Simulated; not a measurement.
## Screened interactions in CrO2 (P4_2/mnm)

Aim: U, U′ and J for the Cr d shell of CrO2 (P4_2/mnm).

Method: non-magnetic PBE, then constrained RPA, plane waves, PAW.

### 1. Starting point

The structure is tetragonal, space group P4_2/mnm (No. 136). Conventional cell: a = 4.421 Å, b = 4.421 Å, c = 2.917 Å, α = 90.00°, β = 90.00°, γ = 90.00°. Nearest to Cr lie 6 O at 1.88 to 1.92 Å. Nearest to O lie 3 Cr at 1.88 to 1.92 Å. Farther neighbours and most contacts between anions are not listed.

The cell and positions come from the Crystallography Open Database and are kept as given unless a step says otherwise. The program's search for lower electronic states was switched off, so nothing shows that the state found is the lowest. The default PAW set here is soft_2. Its files were made with PBE.

### 2. PBE bands and orbital weights

This step: DFT, PBE, plane waves, PAW.

input.yaml

```yaml
crystal:
  lattice:
    - [3.12611908, 2.2105, 2.2105]
    - [3.12611908, -2.2105, -2.2105]
    - [0.0, 2.06263048, -2.06263048]
  atoms:
    - { symbol: Cr, position: [0.0, 0.0, 0.0] }
    - { symbol: Cr, position: [0.5, 0.5, 0.5] }
    - { symbol: O, position: [0.301, 0.301, 0.0] }
    - { symbol: O, position: [0.199, 0.801, 0.5] }
    - { symbol: O, position: [0.699, 0.699, 0.0] }
    - { symbol: O, position: [0.801, 0.199, 0.5] }
kpoints:
  mp_grid: { grid: [8, 8, 12] }
  band_path:
    path:
      - [[0.0, 0.0, 0.0], [0.0, 0.5, 0.0], [0.5, 0.5, 0.0], [0.0, 0.0, 0.0], [0.0, 0.0, 0.5], [0.0, 0.5, 0.5], [0.5, 0.5, 0.5], [0.0, 0.0, 0.5]]
      - [[0.0, 0.5, 0.0], [0.0, 0.5, 0.5]]
      - [[0.5, 0.5, 0.0], [0.5, 0.5, 0.5]]
    npoints: 10
hamiltonian:
  xc: pbe
scf:
  occupations: { method: gaussian, width: 0.08 }
  n_extra_bands: 24
  max_iter: 150
  lower_state_search: "off"
output:
  eigenvalues: true
  fatbands: true
  write_density: true
  write_potential: true
  elf: true
  volumetric_format: npy
```

On the command line:

```console
> dft run input.yaml --threads 8 --pin off --max-ram 14745MiB --backend cpu --events-out ev --progress --plain --runs-dir out
```

Numbers of over 12 decimals in the logs are rounded to 6 here.

Log:

```text
scf.n_extra_bands = 24 over 26 filled bands (N_el = 52.0): the run solves 50 bands
Engine: dft, aarch64-unknown-linux-gnu
Pseudopotentials: kind: paw
Pseudopotential: Cr, paw, valence charge 14, recommended cutoff 420 eV (normal), Cr.paw
Pseudopotential: O, paw, valence charge 6, recommended cutoff 420 eV (normal), O.paw
Functional definition: PBE
  parameter kappa = 0.804
  parameter beta = 0.066725
  exchange = pbe_x(kappa = kappa, mu = beta*pi^2/3)
  correlation = pbe_c(beta = beta)
Crystal: 6 atoms, lattice volume = 57.013 Å³
Basis set: ecut = 420 eV, 1121 PW (Γ)
Bands: 50, of which v1, the nominal top of the filled ones, is band 26 counted from 1 (25 counted from 0)
Symmetry: 16 space group operations
Space group: P42/mnm (ITA 136), of the structure as read, at distance tolerance 3.8e-5 Å
k-points: 105 of 768
Non-local potential: Cr, projectors of the file, l = 0: 3, l = 1: 2, l = 2: 3, l = 3: 1
Non-local potential: O, projectors of the file, l = 0: 2, l = 1: 2, l = 2: 1
PAW form: soft (Blöchl's): semilocal exchange-correlation on the pseudo side does not see the compensation charge
PAW one-centre angular grid: Cr, 590 points (default); XC on 64 Gauss nodes
PAW one-centre angular grid: O, 110 points (default); XC on 64 Gauss nodes
Initial density: superposition of atomic densities (neutral atoms: chi_scale 0, normalization atom), corrected by the library's trained network
Initial wavefunctions: pseudopotential atomic-orbital guess
Functional: x = pbe(κ = 0.804, μ = 0.219515), c = pbe(β = 0.066725)
SCF iter   1: F=—  HF=-9025.542540 eV  |F-HF|=—  |Δ(HF+E_count)|=         —  Δρ=1.07e-2  dr2=4.24e-2  ethr=1.77e-3  ⟨swp⟩=5.1  Hψ=19868  notcnv=0  defer=686
preconditioner: auto → LDOS  [metal: Δε(μ)=0.009 eV  Ē_g=19.547 eV  σ=0.080 eV  W_gap=0.06  n_scr=18 (ndim 8)  ℏωp=29.5 eV  f_vac=0.021  D(μ)=8.40/eV (n_scr^D=144)  β→1.0]
SCF iter   2: F=—  HF=-9025.541879 eV  |F-HF|=—  |Δ(HF+E_count)|=   6.61e-4  Δρ=7.35e-3  dr2=1.26e-2  ethr=8.16e-5  ⟨swp⟩=1.8  Hψ=7201  notcnv=0  defer=1221
SCF iter   3: F=—  HF=-9025.537888 eV  |F-HF|=—  |Δ(HF+E_count)|=   3.99e-3  Δρ=2.85e-3  dr2=2.43e-3  ethr=2.42e-5  ⟨swp⟩=1.8  Hψ=5558  notcnv=0  defer=1221
SCF iter   4: F=—  HF=-9025.537437 eV  |F-HF|=—  |Δ(HF+E_count)|=   4.52e-4  Δρ=9.47e-4  dr2=3.67e-4  ethr=4.68e-6  ⟨swp⟩=1.0  Hψ=3576  notcnv=0  defer=1221
SCF iter   5: F=—  HF=-9025.537365 eV  |F-HF|=—  |Δ(HF+E_count)|=   7.17e-5  Δρ=1.90e-4  dr2=1.63e-5  ethr=7.05e-7  ⟨swp⟩=1.0  Hψ=3581  notcnv=0  defer=1221
SCF iter   6: F=—  HF=-9025.537364 eV  |F-HF|=—  |Δ(HF+E_count)|=   1.26e-6  Δρ=3.20e-5  dr2=2.25e-7  ethr=3.14e-8  ⟨swp⟩=1.7  Hψ=3852  notcnv=0  defer=1221
SCF iter   7: F=-9025.537364 eV  HF=-9025.537364 eV  |F-HF|=7.66e-9  |Δ(HF+E_count)|=   4.76e-7  Δρ=8.43e-6  dr2=2.87e-8  ethr=1.92e-10  ⟨swp⟩=8.9  Hψ=21877  notcnv=0
SCF 1 converged in 7 iterations: F = -9025.537364 eV  dr2 = 2.87e-8
  greatest PAW one-centre occupation: 1.000 electrons in one spin orbital (limit 2), on the Cr atom at site 1 (counted from 0), in its partial waves of l = 0
NSCF: frozen V_eff on 93 k-points
SCF converged after 7 iterations
Free energy (F): -9025.537364 eV
Harris-Foulkes:  -9025.537364 eV  (|F-HF|=7.66e-9)
Internal energy: -9025.508793 eV  (E = F + TS)
E sigma→0 (E₀):  -9025.523078 eV
Entropy (-TS):   -0.028572 eV (-4.762 meV/atom)
Fermi energy:    11.058821 eV
--- Per-component energies (eV) ---
  E_band       = -506.772103
  E_kinetic    = 1375.508696
  E_local      = -4404.619344  (includes V_loc(G=0)·N_el)
  E_nonlocal   = 343.709328
  E_hartree    = 1757.511123
  E_xc         = -571.105509
  E_vxc        = -728.589554  (∫ρ·V_xc dr)
  E_paw        = -3014.381489  (= ΣΔE_a)
  E_vpaw       = -607.807388  (= ΣTr[D̂ρ^β])
  E_aug_tail   = 0.010856  (compensation charges beyond the density's cutoff)
  E_ewald      = -4512.142452
  E_smearing   = -0.028572  (= −TS)
  E_closure    = -0.000000  (closes the sum)
  Σ components = -9025.537364   (vs F -9025.537364, Δ=0.00e0)
--- Band table (eV; the first three rows and the last of 105) ---
  k-point 0: bands = [... 22 lower, 9.3388, 9.8197, 10.2822, 10.5220, 10.6590, 10.6590, 10.6620, 12.6949, ... 20 higher]
  k-point 1: bands = [... 22 lower, 9.0933, 9.7751, 10.5031, 10.5801, 10.6272, 10.8589, 10.8589, 12.7987, ... 20 higher]
  k-point 2: bands = [... 22 lower, 8.5727, 9.5647, 10.6106, 10.6899, 10.8525, 11.2435, 11.2435, 12.6755, ... 20 higher]
  k-point 104: bands = [... 22 lower, 9.0252, 9.0252, 11.2152, 11.2152, 11.2528, 11.2528, 11.5690, 11.5690, ... 20 higher]
```

Wall time 3.2 s (8 threads of Arm Neoverse V2, shared host); peak memory 0.56 GiB; 24 s of CPU time.

The electronic bands at the labelled points (eV, zero at the Fermi level):

| point | band 23 | band 24 | band 25 | band 26 | band 27 | band 28 | band 29 | band 30 |
| --- | --- | --- | --- | --- | --- | --- | --- | --- |
| Γ | -1.72 | -1.24 | -0.78 | -0.54 | -0.40 | -0.40 | -0.40 | 1.64 |
| halfway | -2.17 | -1.50 | -0.46 | -0.17 | -0.12 | 0.05 | 0.12 | 1.51 |
| X | -2.06 | -2.06 | -0.12 | -0.12 | 0.29 | 0.29 | 0.87 | 0.87 |
| halfway | -2.54 | -2.54 | -0.35 | -0.35 | -0.04 | -0.04 | 1.09 | 1.09 |
| M | -2.60 | -2.60 | -0.74 | -0.74 | -0.38 | -0.38 | 1.26 | 1.26 |
| halfway | -2.59 | -1.76 | -0.71 | -0.39 | -0.09 | 0.30 | 0.55 | 1.44 |
| Γ | -1.72 | -1.24 | -0.78 | -0.54 | -0.40 | -0.40 | -0.40 | 1.64 |
| halfway | -3.06 | -1.95 | -0.33 | -0.27 | 0.08 | 0.56 | 0.56 | 1.42 |
| Z | -3.01 | -3.01 | 0.13 | 0.13 | 0.52 | 0.52 | 1.12 | 1.12 |
| halfway | -3.14 | -3.14 | -0.01 | -0.01 | 0.14 | 0.14 | 1.24 | 1.24 |
| R | -2.39 | -2.39 | -0.69 | -0.69 | 0.14 | 0.14 | 1.32 | 1.32 |
| halfway | -2.23 | -2.23 | -0.39 | -0.39 | 0.15 | 0.15 | 1.06 | 1.06 |
| A | -2.03 | -2.03 | 0.16 | 0.16 | 0.19 | 0.19 | 0.51 | 0.51 |
| halfway | -3.01 | -2.65 | -0.38 | 0.14 | 0.14 | 0.36 | 0.67 | 1.40 |
| Z | -3.01 | -3.01 | 0.13 | 0.13 | 0.52 | 0.52 | 1.12 | 1.12 |
| jump to X | -2.06 | -2.06 | -0.12 | -0.12 | 0.29 | 0.29 | 0.87 | 0.87 |
| halfway | -2.25 | -2.25 | -0.14 | -0.14 | 0.44 | 0.44 | 0.98 | 0.98 |
| R | -2.39 | -2.39 | -0.69 | -0.69 | 0.14 | 0.14 | 1.32 | 1.32 |
| jump to M | -2.60 | -2.60 | -0.74 | -0.74 | -0.38 | -0.38 | 1.26 | 1.26 |
| halfway | -2.89 | -2.89 | -0.12 | -0.12 | 0.15 | 0.15 | 0.79 | 0.79 |
| A | -2.03 | -2.03 | 0.16 | 0.16 | 0.19 | 0.19 | 0.51 | 0.51 |

Of the projections kept (Cr 3d, O 2p), the largest for each band there; the rest of the weight can lie on other orbitals:

| point | band 23 | band 24 | band 25 | band 26 | band 27 | band 28 | band 29 | band 30 |
| --- | --- | --- | --- | --- | --- | --- | --- | --- |
| Γ | O 2p 0.99 | O 2p 0.96 | Cr 3d 0.99 | Cr 3d 0.81 | Cr 3d 1.00 | Cr 3d 1.00 | Cr 3d 0.96 | Cr 3d 0.78 |
| X | O 2p 0.95 | O 2p 0.95 | Cr 3d 0.79 | Cr 3d 0.79 | Cr 3d 0.82 | Cr 3d 0.82 | Cr 3d 0.69 | Cr 3d 0.69 |
| M | O 2p 0.98 | O 2p 0.98 | Cr 3d 0.91 | Cr 3d 0.91 | Cr 3d 1.00 | Cr 3d 1.00 | Cr 3d 0.64 | Cr 3d 0.64 |
| Γ | O 2p 0.99 | O 2p 0.96 | Cr 3d 0.99 | Cr 3d 0.81 | Cr 3d 1.00 | Cr 3d 1.00 | Cr 3d 0.96 | Cr 3d 0.78 |
| Z | O 2p 0.91 | O 2p 0.91 | Cr 3d 0.93 | Cr 3d 0.93 | Cr 3d 0.72 | Cr 3d 0.72 | Cr 3d 0.61 | Cr 3d 0.61 |
| R | O 2p 0.99 | O 2p 0.99 | Cr 3d 0.97 | Cr 3d 0.97 | Cr 3d 0.95 | Cr 3d 0.95 | Cr 3d 0.60 | Cr 3d 0.60 |

Valence density in the ab plane at fractional z = 0.000, with atoms of Cr and O within 0.2 Å of it. It is the smooth field of the valence electrons, not physical close to the nuclei.

Ten steps, logarithmic in the rise over the least value, from '0' (0 e/Å³) to '9' (20 e/Å³), each cell a mean:
```
98510000011368
75310001233346
32100002466533
10000013577631
00000013577631
00000012455420
00112211233210
00244421111000
01467642000000
12477742000000
22467641000011
54344421000135
87422100000258
98521000001379
```
Columns run along a (4.4 Å), rows up along b (4.4 Å). Atoms in or near the plane, at fractional coordinates: Cr at (0.00, 0.00), O at (0.30, 0.30), O at (0.70, 0.70).

ELF in the ab plane at fractional z = 0.000, with atoms of Cr and O within 0.2 Å of it. It is the smooth field of the valence electrons, not physical close to the nuclei.

Ten even steps from '0' (0.02) to '9' (0.93), each cell a mean:
```
98400000243158
65200003677425
21000016888841
00000027854873
00000026855874
00001014788862
00255421467630
03688742122100
15886774000000
15863685100000
13786885000000
42378862000024
86235530000158
98411100000269
```
Columns run along a (4.4 Å), rows up along b (4.4 Å). Atoms in or near the plane, at fractional coordinates: Cr at (0.00, 0.00), O at (0.30, 0.30), O at (0.70, 0.70).

### 3. Constrained RPA: Cr d, bands v2 to c8, 4×4×6 mesh, medium accuracy

Constrained RPA screens the interaction with every transition except those inside the target bands, which a later many-body model would treat itself.

This step: constrained RPA on PBE, plane waves, PAW.

input.yaml, the sections that differ from step 2:

```yaml
kpoints:
  mp_grid: { grid: [8, 8, 12] }
output:
  crpa:
    kmesh: [4, 4, 6]
    target_bands: [v2, c8]
    projections: [{ species: Cr, l: d, shell: 3 }]
  local_orbitals:
    kmesh: [8, 8, 12]
    orbitals: [{ species: Cr, l: d, shell: 3 }]
    window: { bands: [v2, c8] }
    seedname: lo
# crystal, hamiltonian, scf: as in step 2
```

Log:

```text
[...]
Crystal: 6 atoms, lattice volume = 57.013 Å³
Basis set: ecut = 420 eV, 1121 PW (Γ)
Bands: 50, of which v1, the nominal top of the filled ones, is band 26 counted from 1 (25 counted from 0)
Symmetry: 16 space group operations
[...]
k-points: 105 of 768
[...]
SCF iter   1: F=—  HF=-9025.542541 eV  |F-HF|=—  |Δ(HF+E_count)|=         —  Δρ=1.07e-2  dr2=4.24e-2  ethr=1.77e-3  ⟨swp⟩=5.1  Hψ=19868  notcnv=0  defer=686
[...]
SCF iter   7: F=-9025.537364 eV  HF=-9025.537364 eV  |F-HF|=7.62e-9  |Δ(HF+E_count)|=   4.76e-7  Δρ=8.43e-6  dr2=2.86e-8  ethr=1.92e-10  ⟨swp⟩=8.9  Hψ=21838  notcnv=0
SCF 1 converged in 7 iterations: F = -9025.537364 eV  dr2 = 2.86e-8
[...]
NSCF: frozen V_eff on 109 k-points
[...]
cRPA screening: q 1/96
cRPA screening: q 2/96
cRPA screening: q 4/96 (q-point 3)
cRPA screening: q 6/96 (q-point 4)
cRPA screening: q 7/96
cRPA screening: q 11/96 (q-point 8)
cRPA screening: q 15/96 (q-point 9)
cRPA screening: q 19/96 (q-point 10)
cRPA screening: q 23/96 (q-point 11)
cRPA screening: q 27/96 (q-point 12)
cRPA screening: q 31/96 (q-point 13)
cRPA screening: q 33/96 (q-point 14)
cRPA screening: q 37/96 (q-point 15)
cRPA screening: q 41/96 (q-point 16)
cRPA screening: q 43/96 (q-point 31)
cRPA screening: q 45/96 (q-point 32)
cRPA screening: q 47/96 (q-point 33)
cRPA screening: q 49/96 (q-point 34)
cRPA screening: q 51/96 (q-point 35)
cRPA screening: q 53/96 (q-point 36)
cRPA screening: q 55/96 (q-point 37)
cRPA screening: q 59/96 (q-point 38)
cRPA screening: q 63/96 (q-point 39)
cRPA screening: q 67/96 (q-point 40)
cRPA screening: q 71/96 (q-point 41)
cRPA screening: q 75/96 (q-point 42)
cRPA screening: q 79/96 (q-point 43)
cRPA screening: q 81/96 (q-point 44)
cRPA screening: q 85/96 (q-point 45)
cRPA screening: q 89/96 (q-point 46)
cRPA screening: q 91/96 (q-point 61)
cRPA screening: q 92/96 (q-point 62)
cRPA screening: q 94/96 (q-point 63)
cRPA screening: q 96/96 (q-point 64)
SCF converged after 7 iterations
Free energy (F): -9025.537364 eV
[...]
Internal energy: -9025.508793 eV  (E = F + TS)
E sigma→0 (E₀):  -9025.523078 eV
Entropy (-TS):   -0.028572 eV (-4.762 meV/atom)
Fermi energy:    11.058822 eV
[...]
--- Band table (eV; the first three rows and the last of 105) ---
  k-point 0: bands = [... 22 lower, 9.3388, 9.8197, 10.2822, 10.5220, 10.6590, 10.6590, 10.6620, 12.6949, ... 20 higher]
  k-point 1: bands = [... 22 lower, 9.0933, 9.7751, 10.5031, 10.5801, 10.6272, 10.8589, 10.8589, 12.7987, ... 20 higher]
  k-point 2: bands = [... 22 lower, 8.5727, 9.5647, 10.6106, 10.6899, 10.8525, 11.2435, 11.2435, 12.6755, ... 20 higher]
  k-point 104: bands = [... 22 lower, 9.0252, 9.0252, 11.2152, 11.2152, 11.2528, 11.2528, 11.5690, 11.5690, ... 20 higher]
--- cRPA (band scheme, projected local orbitals): target bands 25..34 (1-based), 10 Wannier function(s), 4×4×6 mesh, 68 bands' worth read of 73 solved, ecut_chi 136.0 eV, v(q+G=0) probe_charge, pair densities all_electron ---
  bands read: the sum over 68 bands ends inside a degenerate multiplet in 2 slots, whose members it reads at an even weight; the widest, k=2: bands 68 to 69 (counted from 1) at 1/2 each
  χ-basis size per q: N_G = 197..216
  window electrons = 4.0000, filled by tetrahedron_uncorrected; constrained ε̄⁻¹(q = 0, 0) head = 0.149995; min gauge Gram eig = 0.5248
  Kanamori averages over each shell's own Wannier functions (sites counted from 0, functions from 1):
  Each shell's averages of U are screened by what lies outside the whole window alone: parameters of one model of all the shells.
    Site 0, 3D, 5 of 5 d orbitals (Wannier functions 1, 2, 3, 4, 5; wannier90's mr 1, 2, 3, 4, 5):
      screened: U = 3.1651 eV, U' = 2.2825 eV, J = 0.4221 eV
      screened, to within: U = 3.8e-3 eV, U' = 3.8e-3 eV, J = 5.1e-4 eV
      bare: V = 17.5109 eV, V' = 16.2650 eV, J = 0.5663 eV
[...]
screened: U = 3.1359 eV, U' = 2.2898 eV, J = 0.4294 eV
      screened, to within: U = 3.7e-3 eV, U' = 3.7e-3 eV, J = 5.3e-4 eV
      bare: V = 17.4213 eV, V' = 16.2874 eV, J = 0.5887 eV
  Hermiticity witness max|P − P†| over intra, direct and exchange elements: 9.33e-15 eV (screened), 3.55e-15 eV (bare)
  Reality witness max|Im| over intra, direct and exchange elements: 1.28e-11 eV (screened), 4.23e-12 eV (bare)
```

It took 8.1 min on 8 threads; peak memory 0.84 GiB.

This step gave:

- U: 3.165 eV
- U prime (inter-orbital): 2.283 eV
- J: 0.4221 eV
- bare V: 17.51 eV
- bare J: 0.5663 eV
- stated bound on U: 0.003753 eV
- U over bare V: 0.1808
- electrons in the window: 4.000
- head of the constrained inverse dielectric matrix: 0.1500
- least eigenvalue of the projection's overlap: 0.5248
- target functions: 10
- bands in the sums: 68
- r.m.s. miss of the model bands: 3.80e-4 eV
- width of the target bands: 5.711 eV
- weight of the projected orbitals in the window: 0.7224

On the Cr d shell, screening brings the on-site interaction from 17.5 eV down to U = 3.17 eV.

Kanamori averages over each shell's functions. Crpa shells, by row:

| site | element | shell | orbitals | U (eV) | U' (eV) | J (eV) | bare V (eV) | bare V' (eV) | bare J (eV) | bound on U (eV) |
| --- | --- | --- | --- | --- | --- | --- | --- | --- | --- | --- |
| 1 | Cr | 3D | 5 | 3.165 | 2.283 | 0.4221 | 17.51 | 16.27 | 0.5663 | 0.003753 |
| 2 | Cr | 3D | 5 | 3.136 | 2.29 | 0.4294 | 17.42 | 16.29 | 0.5887 | 0.003674 |

Projected local orbitals of the target window. The electronic bands at the labelled points (eV, zero at the Fermi level; # counts the bands kept):

| point | #1 | #2 | #3 | #4 | #5 | #6 |
| --- | --- | --- | --- | --- | --- | --- |
| Γ | -0.78 | -0.54 | -0.40 | -0.40 | -0.40 | 1.64 |
| halfway | -0.46 | -0.17 | -0.12 | 0.05 | 0.12 | 1.51 |
| X | -0.12 | -0.12 | 0.29 | 0.29 | 0.87 | 0.87 |
| halfway | -0.35 | -0.35 | -0.04 | -0.04 | 1.09 | 1.09 |
| M | -0.74 | -0.74 | -0.38 | -0.38 | 1.26 | 1.26 |
| halfway | -0.71 | -0.39 | -0.09 | 0.30 | 0.55 | 1.44 |
| Γ | -0.78 | -0.54 | -0.40 | -0.40 | -0.40 | 1.64 |
| halfway | -0.33 | -0.27 | 0.08 | 0.56 | 0.56 | 1.42 |
| Z | 0.13 | 0.13 | 0.52 | 0.52 | 1.12 | 1.12 |
| halfway | -0.01 | -0.01 | 0.14 | 0.14 | 1.24 | 1.24 |
| R | -0.69 | -0.69 | 0.14 | 0.14 | 1.32 | 1.32 |
| halfway | -0.39 | -0.39 | 0.15 | 0.15 | 1.06 | 1.06 |
| A | 0.16 | 0.16 | 0.19 | 0.19 | 0.51 | 0.51 |
| halfway | -0.38 | 0.14 | 0.14 | 0.36 | 0.67 | 1.40 |
| Z | 0.13 | 0.13 | 0.52 | 0.52 | 1.12 | 1.12 |
| jump to X | -0.12 | -0.12 | 0.29 | 0.29 | 0.87 | 0.87 |
| halfway | -0.14 | -0.14 | 0.44 | 0.44 | 0.98 | 0.98 |
| R | -0.69 | -0.69 | 0.14 | 0.14 | 1.32 | 1.32 |
| jump to M | -0.74 | -0.74 | -0.38 | -0.38 | 1.26 | 1.26 |
| halfway | -0.12 | -0.12 | 0.15 | 0.15 | 0.79 | 0.79 |
| A | 0.16 | 0.16 | 0.19 | 0.19 | 0.51 | 0.51 |

The same for Kohn-Sham, solved directly:

| point | #1 | #2 | #3 | #4 | #5 | #6 |
| --- | --- | --- | --- | --- | --- | --- |
| Γ | -0.78 | -0.54 | -0.40 | -0.40 | -0.40 | 1.64 |
| X | -0.12 | -0.12 | 0.29 | 0.29 | 0.87 | 0.87 |
| M | -0.74 | -0.74 | -0.38 | -0.38 | 1.26 | 1.26 |
| Γ | -0.78 | -0.54 | -0.40 | -0.40 | -0.40 | 1.64 |
| Z | 0.13 | 0.13 | 0.52 | 0.52 | 1.12 | 1.12 |
| R | -0.69 | -0.69 | 0.14 | 0.14 | 1.32 | 1.32 |
| A | 0.16 | 0.16 | 0.19 | 0.19 | 0.51 | 0.51 |
| Z | 0.13 | 0.13 | 0.52 | 0.52 | 1.12 | 1.12 |
| X | -0.12 | -0.12 | 0.29 | 0.29 | 0.87 | 0.87 |
| R | -0.69 | -0.69 | 0.14 | 0.14 | 1.32 | 1.32 |
| M | -0.74 | -0.74 | -0.38 | -0.38 | 1.26 | 1.26 |
| A | 0.16 | 0.16 | 0.19 | 0.19 | 0.51 | 0.51 |

The first set of electronic bands as a text plot (rows in eV, shown from -0.8 to 2.9 only):

```
    2.8 |                       **        *      *  *
    2.7 |   *        *         **          *
    2.5 |             *       *   *      *       *
    2.4 |                    *              *
    2.2 |  *                       *    *       *    *
    2.1 |              *    *       *  *     *        **
    1.9 | *                          **        *        **
    1.8 |**             ****                  *
    1.6 |*             * ** *
    1.4 |  *          *      *                **
    1.3 |   *     ****        *    *****        *       ***
    1.1 |       **  *           ***          *   *    **   *
    1.0 |    * *               *        *   *   *    *      *
    0.8 |     *      *        *          *     *  ***        *
    0.7 |    *                  *          *  *
    0.5 |             *      *   *        ****  **            * *
    0.4 |   **        *     *   * *           ** *******      **
    0.2 |   ****     *        ***       ******  *       *    *  *
    0.1 |  **          *     * *********  ** *****       *  * **
   -0.1 | ***** *   *** *  **  *         *        ****     * *
   -0.2 | **** * * *   **    **             *  *      *     *
   -0.4 |***    * ************      *   *    **        *  **
   -0.5 |*       *       ***           *
   -0.7 |**       *********          **                 ***
         Γ   X    M      Γ       Z    R    A     Z|X    R|M     A
```

Onsite levels, by row:

| orbital | level less Fermi level (eV) |
| --- | --- |
| Cr1 dz2 | 2.987 |
| Cr1 dxz | 0.5395 |
| Cr1 dyz | 0.2054 |
| Cr1 dx2-y2 | 3.097 |
| Cr1 dxy | 0.5395 |
| Cr2 dz2 | 0.5473 |
| Cr2 dxz | 1.773 |
| Cr2 dyz | 2.562 |
| Cr2 dx2-y2 | 0.7133 |
| Cr2 dxy | 1.773 |

Largest distinct elements between sites. Hoppings, by row:

| from | to | cell | distance (Å) | t (eV) |
| --- | --- | --- | --- | --- |
| Cr1 dx2-y2 | Cr2 dz2 | 0 -1 0 | 3.45 | 0.3062 |
| Cr1 dz2 | Cr2 dyz | 0 -1 -1 | 3.45 | -0.2922 |
| Cr1 dz2 | Cr2 dx2-y2 | -1 0 0 | 3.45 | 0.288 |
| Cr1 dyz | Cr2 dyz | 0 -1 0 | 3.45 | 0.2848 |
| Cr2 dx2-y2 | Cr2 dx2-y2 | 0 0 -1 | 2.917 | -0.2769 |
| Cr1 dyz | Cr1 dx2-y2 | 0 0 -1 | 2.917 | 0.2753 |
| Cr1 dx2-y2 | Cr2 dyz | 0 0 -1 | 3.45 | 0.2512 |
| Cr2 dyz | Cr1 dx2-y2 | 1 0 1 | 3.45 | 0.2468 |
| Cr2 dyz | Cr2 dyz | 0 0 -1 | 2.917 | 0.2196 |
| Cr2 dxy | Cr1 dxz | 0 0 0 | 3.45 | -0.2042 |
| Cr2 dz2 | Cr1 dz2 | 1 0 0 | 3.45 | 0.1963 |
| Cr2 dz2 | Cr2 dz2 | 0 0 -1 | 2.917 | -0.1864 |

[end of part 1 of 2]

[Paths, hosts, dates, memory and timing lines, banners, echoed tables and standing remarks are left out of the program output.]

[Logs are printed without paths, hosts, clocks, repeated set-up lines and the standing remarks that a program may print on its own settings, such as how far it seeks lower states.]

[Runs of the session that timed out or met a known fault of the program may be left out.]

[Hosts, paths, dates, database ids (printed as entryN), source tags and the programs' standing remarks are cut or masked in the printed files.]
